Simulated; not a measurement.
# SmCd (Pm-3m): relaxing the cell for a phonon run, part 2 of 2

Task: relax SmCd (Pm-3m) tightly.

DFT PBEsol, scalar-relativistic, plane waves, PAW.

So far. Step 5 (The orders compared): The start carried on is the antiferromagnetic, q = (0, 0, 0.5) one. Step 6 (Probe on a coarse mesh): The coarse mesh shows no gap and a pressure of 1.5 GPa.

In doubt: a part-filled 4f shell, where there is one, can sit in one of many states, so energies may not be the lowest and differences between runs may mislead; derivatives with an open 4f shell can jump between states, which bears on forces and vibrations.

## Step 7: Relaxation (continued)

Spin density in the ac plane at fractional y = 0.000, with atoms of Cd within 0.2 Å of it.

Ten even steps from '_' (-1.73 × 1e-2 e/Å³) to '@' (1.72 × 1e-2 e/Å³), each cell a mean:
```
::--==++==============++==--
====++====----------====++==
++++====--::::::::::--==++++
======--::..........::--====
====--::::..______..::----==
==----::..________..::::----
==----::....______..::----==
====----::..____....::--====
++++==--::::......::--====++
++++++==----::::::----==++++
::--++======------====++==--
======++==============++====
##**++==++++++++++++++==++**
++++==++************++++==++
====++****##########**++====
++++++**##%%%%%%%%####**++++
++++**####%%@@@@@@%%##****++
++****##%%@@@@@@@@%%####****
++****##%%%%@@@@@@%%##****++
++++****##%%@@@@%%%%##**++++
====++**####%%%%%%##****++==
======++****######****++====
##**==++++++******++++==++**
++++++==++++++++++++++==++++
```
Columns run along a (3.8 Å), rows up along c (7.7 Å). Atoms in or near the plane, at fractional coordinates: Cd at (0.00, 0.00), Cd at (0.00, 0.50).

Valence density in the ac plane at fractional y = 0.000, with atoms of Cd within 0.2 Å of it. It is the smooth field of the valence electrons, not physical close to the nuclei.

Values in e/Å³, 24 rows by 14 columns, each cell a mean:
```
18 13  5  1  0  0  0  0  0  0  0  2  7 14
 7  5  2  1  0  0  0  0  0  0  0  1  3  5
 1  1  1  0  0  0  0  0  0  0  0  0  1  1
 0  0  0  0  0  0  0  0  0  0  0  0  0  0
 0  0  0  0  0  0  0  0  0  0  0  0  0  0
 0  0  0  0  0  0  0  0  0  0  0  0  0  0
 0  0  0  0  0  0  0  0  0  0  0  0  0  0
 0  0  0  0  0  0  0  0  0  0  0  0  0  0
 1  1  0  0  0  0  0  0  0  0  0  0  0  1
 4  3  1  0  0  0  0  0  0  0  0  1  1  3
14 10  4  1  0  0  0  0  0  0  0  2  5 11
24 17  7  1  0  0  0  0  0  0  0  2  9 19
19 13  5  1  0  0  0  0  0  0  0  2  7 15
 6  5  2  1  0  0  0  0  0  0  0  1  2  5
 1  1  1  0  0  0  0  0  0  0  0  0  1  1
 0  0  0  0  0  0  0  0  0  0  0  0  0  0
 0  0  0  0  0  0  0  0  0  0  0  0  0  0
 0  0  0  0  0  0  0  0  0  0  0  0  0  0
 0  0  0  0  0  0  0  0  0  0  0  0  0  0
 0  0  0  0  0  0  0  0  0  0  0  0  0  0
 1  0  0  0  0  0  0  0  0  0  0  0  0  1
 4  3  1  0  0  0  0  0  0  0  0  1  1  3
14 10  4  1  0  0  0  0  0  0  0  2  5 11
24 17  7  1  0  0  0  0  0  0  0  3  9 19
```
Columns run along a (3.8 Å), rows up along c (7.7 Å). Atoms in or near the plane, at fractional coordinates: Cd at (0.00, 0.00), Cd at (0.00, 0.50).

ELF in the ac plane at fractional y = 0.000, with atoms of Cd within 0.2 Å of it. It is the smooth field of the valence electrons, not physical close to the nuclei.

Ten even steps from '0' (0.07) to '9' (0.88), each cell a mean:
```
87521234322357
54322333322235
22222333332222
22222211122222
33332100012333
44331000012334
33332100012333
22232111122322
22222322232222
43222333322234
76421234321346
98531234322368
87521234322357
54322333322234
22222333332222
12222211223222
33332100012333
44331000012334
33332100012333
22232211122322
22222222232222
43222333322234
76421234321356
98531234322368
```
Columns run along a (3.8 Å), rows up along c (7.7 Å). Atoms in or near the plane, at fractional coordinates: Cd at (0.00, 0.00), Cd at (0.00, 0.50).

In this step the volume went from 26.81 to 27.73 Å³/atom.

## Step 8: Relaxing to small forces for the phonons

Phonons need a cell at rest on their own settings, so the relaxation is repeated with tight tolerances on forces and stress, using the mesh and the filling of the phonon run that follows.

Contents of input.yaml:

```yaml
crystal:
  lattice:
    - [3.7907644922, 0.0, 0.0]
    - [0.0, 3.7907644922, 0.0]
    - [0.0, 0.0, 7.7193076822]
  atoms:
    - { symbol: Sm, position: [0.5, 0.5, 0.25], spin: 6.31 }
    - { symbol: Sm, position: [0.5, 0.5, 0.75], spin: -6.31 }
    - { symbol: Cd, position: [0.0, 0.0, 0.0] }
    - { symbol: Cd, position: [0.0, 0.0, 0.5] }
kpoints:
  mp_grid: { grid: [12, 12, 6] }
hamiltonian:
  xc: pbesol
scf:
  occupations: { method: gaussian, width: 0.15 }
output:
  forces: true
  stress: true
  eigenvalues: true
  populations: true
magnetization:
  spin_polarized: true
relax:
  adjacent_minimum: "off"
  f_tol: 0.001
  max_steps: 60
  cell: { stress_tol: 0.01 }
```

Command:

```console
$ dft run input.yaml --threads 8 --pin off --max-ram 14336MiB --backend cpu --events-out ev --progress --plain --runs-dir out
```

Numbers of over 12 decimals in the logs are rounded to 6 here.

Log:

```text
[...]
Crystal: 4 atoms, lattice volume = 110.926 Å³
Basis set: ecut = 420 eV, 2161 PW (Γ), exchange–correlation on 54×54×108 points (8 copies of the dense FFT grid, shifted against one another)
Bands: 51, of which v1, the nominal top of the filled ones, is band 36 counted from 1 (35 counted from 0)
[...]
- { symbol: Sm, position: [0.5, 0.5, 0.250000] }
    - { symbol: Sm, position: [0.5, 0.5, 0.75] }
    - { symbol: Cd, position: [0, 0, 0.0] }
    - { symbol: Cd, position: [0, 0, 0.5] }
--- Löwdin populations: 4 sites ---
  site symbol       q [e]    m [muB]
     0     Sm     16.8284     6.0395
     1     Sm     16.8284    -6.0395
     2     Cd     18.9307     0.0000
     3     Cd     18.9307     0.0000
  spilling = 0.006693 (of n_electrons = 72.000000)
[key lines of the parts left out:]
SCF converged after 10 iterations
Magnetization: 0.0000 μB (36.0000 up, 36.0000 down)
Free energy (F): -32659.024546 eV
Fermi energy:    12.570406 eV
P = ⅓ Tr σ = -0.0017 GPa (-0.017 kbar)
```

Elapsed: 11 s, on 8 threads of AMD EPYC 9R45, shared host; peak memory 1.2 GiB; 77 s of CPU time.

Little changed from the start: no atom moved by 0.005 Å and no cell edge by 0.1 %.

Numbers from this step:

- absolute magnetization: 11.98 μB
- site moments: 5.731, -5.731, 3.81e-16, -3.55e-16 μB
- pressure: -0.001716 GPa
- volume per atom: 27.77 Å³

The forces vanish by symmetry and the pressure is -0.002 GPa, within the tolerances set. The cell now holds 27.77 Å³/atom. Within 0.01 Å the structure now has space group P4/mmm, not the Pm-3m of the start.

## Step 9: Summary of results

| Quantity | Value |
| --- | --- |
| space group after relaxation (within 0.01 Å) | P4/mmm |
| lattice constant a | 3.792 Å |
| lattice constant b | 3.792 Å |
| lattice constant c | 3.862 Å |
| volume per atom | 27.8 Å³ |

**Reading.** The forces vanish by symmetry and the pressure is -0.002 GPa, within the tolerances set. The cell now holds 27.77 Å³/atom. Within 0.01 Å the structure now has space group P4/mmm, not the Pm-3m of the start. The relaxation keeps the symmetry of its start, so it says nothing on stability against lower symmetry. The magnetic order is imposed (antiferromagnetic, q = (0, 0, 0.5), in the reciprocal basis of the primitive cell) and the runs use its cell of 4 atoms, a multiple of the chemical cell, so that Γ here also holds zone-boundary modes of the chemical cell; it can lower the symmetry of the database entry. The magnetic state is the one that the run reached from its starting moments; a lower one was not ruled out. The 4f shell is treated without a U, so valence and screening may be off. Spin-orbit coupling is left out, which can matter for the heavy elements here.

[Logs are printed without paths, hosts, clocks, repeated set-up lines and the standing remarks that a program may print on its own settings, such as how far it seeks lower states.]

[Hosts, paths, dates, database ids (printed as entryN), source tags and the programs' standing remarks are cut or masked in the printed files.]
